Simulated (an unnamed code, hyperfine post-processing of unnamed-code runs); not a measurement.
# Hyperfine shifts in Li2FeSiO4 from spin-polarised DFT, part 2 of 2

Aim: the shifts that the unpaired electrons of Fe give to the NMR lines of 7Li, 29Si and 17O in Li2FeSiO4 at 340 K.

DFT, PBEsol+U, plane-wave PAW, default files, collinear spin, scalar-relativistic.

So far. Step 2 (Saturated spin state): Spin density in the bc plane at fractional x = 0.000, with atoms of Fe and Si and O within 0.2 Å of it.

## (3) Reversing single moments

Above the ordering point the moments are not free: their couplings set the Weiss constant, which scales every shift. Reversing one ion measures these couplings, and shows at once how much of each shift that ion sends.

input.yaml

```yaml
crystal:
  lattice:
    - [6.27758, 0.0, 0.0]
    - [0.0, 5.35136, 0.0]
    - [0.0, 0.0, 4.97208]
  atoms:
    - { symbol: Fe, position: [0.0, 0.1724369512, 0.4996921464], spin: -3.3 }
    - { symbol: Fe, position: [0.5, 0.8275630488, 0.9996921464], spin: 3.3 }
    - { symbol: Si, position: [0.5, 0.168195373, 0.5119034833] }
    - { symbol: Si, position: [0.0, 0.831804627, 0.0119034833] }
    - { symbol: O, position: [0.0, 0.8223916934, 0.3425791269] }
    - { symbol: O, position: [0.5, 0.1776083066, 0.8425791269] }
    - { symbol: O, position: [0.5, 0.8737009793, 0.4127781859] }
    - { symbol: O, position: [0.0, 0.1262990207, 0.9127781859] }
    - { symbol: O, position: [0.7149075214, 0.3139323899, 0.4021475173] }
    - { symbol: O, position: [0.7850924786, 0.6860676101, 0.9021475173] }
    - { symbol: O, position: [0.2850924786, 0.3139323899, 0.4021475173] }
    - { symbol: O, position: [0.2149075214, 0.6860676101, 0.9021475173] }
    - { symbol: Li, position: [0.7502365825, 0.6678454422, 0.5047410115] }
    - { symbol: Li, position: [0.7497634175, 0.3321545578, 0.0047410115] }
    - { symbol: Li, position: [0.2497634175, 0.6678454422, 0.5047410115] }
    - { symbol: Li, position: [0.2502365825, 0.3321545578, 0.0047410115] }
magnetization:
  spin_polarized: true
kpoints:
  mp_grid: { grid: [4, 4, 5] }
scf:
  lower_state_search: "off"
  occupations: { method: fermi_dirac, width: 0.02 }
hamiltonian:
  xc: pbesol
  hubbard: [{ species: Fe, l: d, u_eff: 4 }]
output:
  efg:
    contact_densities: true
    quadrupole_moments_barn: { O: -0.02558, Li: -0.0401 }
  forces: false
```

The run is started by

```bash
> dft run input.yaml --threads 4 --pin off --max-ram 8192MiB --backend cpu --events-out ev --progress --plain --runs-dir out
```

Output:

```text
[a pick of lines, long numbers rounded; other set-up, energy and force rows are left out]
[...]
atom   1  Fe V_zz =   -15.047611   η = 0.8295   by run symmetry: allowed
[...]
atom   2  Fe V_zz =   -15.047812   η = 0.8295   by run symmetry: allowed
[...]
atom   3  Si V_zz =    +0.305952   η = 0.5111   by run symmetry: allowed
[...]
atom   4  Si V_zz =    +0.305837   η = 0.5121   by run symmetry: allowed
[...]
atom   5  O  V_zz =    +4.147240   η = 0.7879   by run symmetry: allowed   C_q = -2.5652 MHz
[...]
atom   6  O  V_zz =    +4.147224   η = 0.7879   by run symmetry: allowed   C_q = -2.5651 MHz
[...]
atom   7  O  V_zz =    +4.539184   η = 0.7652   by run symmetry: allowed   C_q = -2.8076 MHz
[...]
atom   8  O  V_zz =    +4.539242   η = 0.7652   by run symmetry: allowed   C_q = -2.8076 MHz
[...]
atom   9  O  V_zz =    +5.038185   η = 0.5486   by run symmetry: allowed   C_q = -3.1162 MHz
[...]
atom  10  O  V_zz =    +5.038146   η = 0.5486   by run symmetry: allowed   C_q = -3.1162 MHz
[...]
atom  11  O  V_zz =    +5.038185   η = 0.5486   by run symmetry: allowed   C_q = -3.1162 MHz
[...]
atom  12  O  V_zz =    +5.038146   η = 0.5486   by run symmetry: allowed   C_q = -3.1162 MHz
[...]
atom  13  Li V_zz =    -0.036792   η = 0.8357   by run symmetry: allowed   C_q = +0.0357 MHz
[...]
atom  14  Li V_zz =    -0.036785   η = 0.8363   by run symmetry: allowed   C_q = +0.0357 MHz
[...]
atom  15  Li V_zz =    -0.036792   η = 0.8357   by run symmetry: allowed   C_q = +0.0357 MHz
[...]
atom  16  Li V_zz =    -0.036785   η = 0.8363   by run symmetry: allowed   C_q = +0.0357 MHz
[...]
Occupation matrices written to <dir>
```

The job ended after 34 s (4 threads of Arm Neoverse V2, shared host; peak memory 1 GiB; 2.2 min of CPU time).

The parallel state has -15451.5217 eV at zero smearing. Each flip reverses one ion with all its periodic images. It gives an energy and, by half the change of the contact field, the share of that set of ions in each shift at 340 K (ppm; atoms of one site can get unlike shares):

```tsv
atom reversed	energy (eV)	change (meV)	Li	Si	O(1)	O(2)	O(3)
Fe1	-15451.5236	-1.9	-6.0 / 42	-29 / 3310	269 / 10100	233 / 11300	421 / 7330
```

In mean-field theory Θ = ΔE (S + 1) / (6 S k_B): Θ = -6 K. Couplings between an ion and its own images are missing, and in this cell images lie no farther than 1.2 times the shortest distance between magnetic ions, so couplings that may matter are lost and this Θ is not relied on. Θ = 0 is used for the shifts.

## (4) Cost against result

Spin transfer to the ligands hangs on how far the functional delocalises the open shell, so other levels show how much the fields depend on it.

Contact fields (T) with all moments parallel; times on 4 threads of Arm Neoverse V2, shared host.

```tsv
level	moment (μB)	time	Li	Si	O(1)	O(2)	O(3)
PBEsol +U Fe 4 eV	8.00	32 s	0.00905	0.829	2.63	2.92	1.96
PBEsol	8.00	22 s	0.0243	0.538	3.09	3.74	2.52
PBEsol +U Fe 5.3 eV	8.00	29 s	0.00609	0.829	2.42	2.68	1.75
```

## (5) Scaling to the paramagnet

The shift is δ = B · g μB (S + 1) / (3 k_B (T − Θ)) with g = 2; at 340 K and Θ = 0 K one tesla gives 3951 ppm. The anisotropy is a sum over point dipoles on the Fe ions, scaled alike; on atoms bound to Fe, spin in their own p shell adds an anisotropy that this leaves out.

```tsv
site	nucleus	δ_iso (ppm)	reduced anisotropy (ppm)	asymmetry
Li	7Li	36	517	0.92
Si	29Si	3280	-599	0.83
O(1)	17O	10400	3070	0.13
O(2)	17O	11500	3670	0.20
O(3)	17O	7750	3310	0.11
```

The reduced anisotropy is δ_zz − δ_iso, with zz the principal value farthest from δ_iso. The Weiss constant adds its own doubt: exchange couplings from semilocal functionals with a U can miss even their sign, and a Θ lower by 100 K would lower every shift by 23 %.

7Li MAS at 2.35 T (38.9 MHz), 20 kHz, 340 K; contact and dipolar shift alone, no orbital or quadrupolar part; lines under 1.5 % of the strongest are left out. Lines of the NMR spectrum (strongest = 100):

```tsv
position (ppm)	label	intensity
-478.5	Li -1	9.4
35.8	Li centre	100
550.1	Li +1	9.0
1064.4	Li +2	1.5
```

## (6) What came out

```json
{
 "spin of Fe": "2.00",
 "Weiss constant, mean field (rough, not used)": "-6 K",
 "7Li contact shift at 340 K, Θ = 0 K": "36 ppm",
 "29Si contact shift at 340 K, Θ = 0 K": "3280 ppm",
 "17O contact shift at 340 K, Θ = 0 K": "10400, 11500, 7750 ppm"
}
```

What this shows: At 340 K the Fe moments shift 7Li on Li by 36 ppm, 29Si on Si by 3280 ppm, 17O on O(1) by 10400 ppm, 17O on O(2) by 11500 ppm and 17O on O(3) by 7750 ppm, scaled with a pure Curie law. No measured Weiss constant is at hand, and the one from single flips is too rough to scale with, so the shifts are given for a pure Curie law; each 30 K of Θ would move them by about 9 %. Over the levels shown that keep the moment, the field at Li runs from 0.00609 T (PBEsol +U Fe 5.3 eV) to 0.0243 T (PBEsol). 2 further runs of this session (trial settings, or flips that did not finish) are not shown. All this holds only well above the ordering temperature and the strongest exchange, neither of which is computed. The orbital (chemical) shift and the pseudocontact shift from g anisotropy are not included. The moment is taken as spin only; Fe in this state can carry an orbital part, which raises the real effective moment. For anions bound to the magnetic ion the point-dipole anisotropy lacks the spin in their own p orbitals, and their lines are broad and relax fast. On O(3) total and valence fields differ by over a quarter of the total (by up to 0.27 times the total); that core part hangs on the functional and on the program's treatment of the cores, and where it exceeds the total neither size nor sign of the shift is settled. The dipole sum is for a spherical crystallite; bulk susceptibility, which broadens real lines, and quadrupolar couplings are left out.

[Logs are printed without paths, hosts, clocks, repeated set-up lines and the standing remarks that a program may print on its own settings, such as how far it seeks lower states.]

[Hosts, paths, dates, database ids (printed as entryN), source tags and the programs' standing remarks are cut or masked in the printed files.]
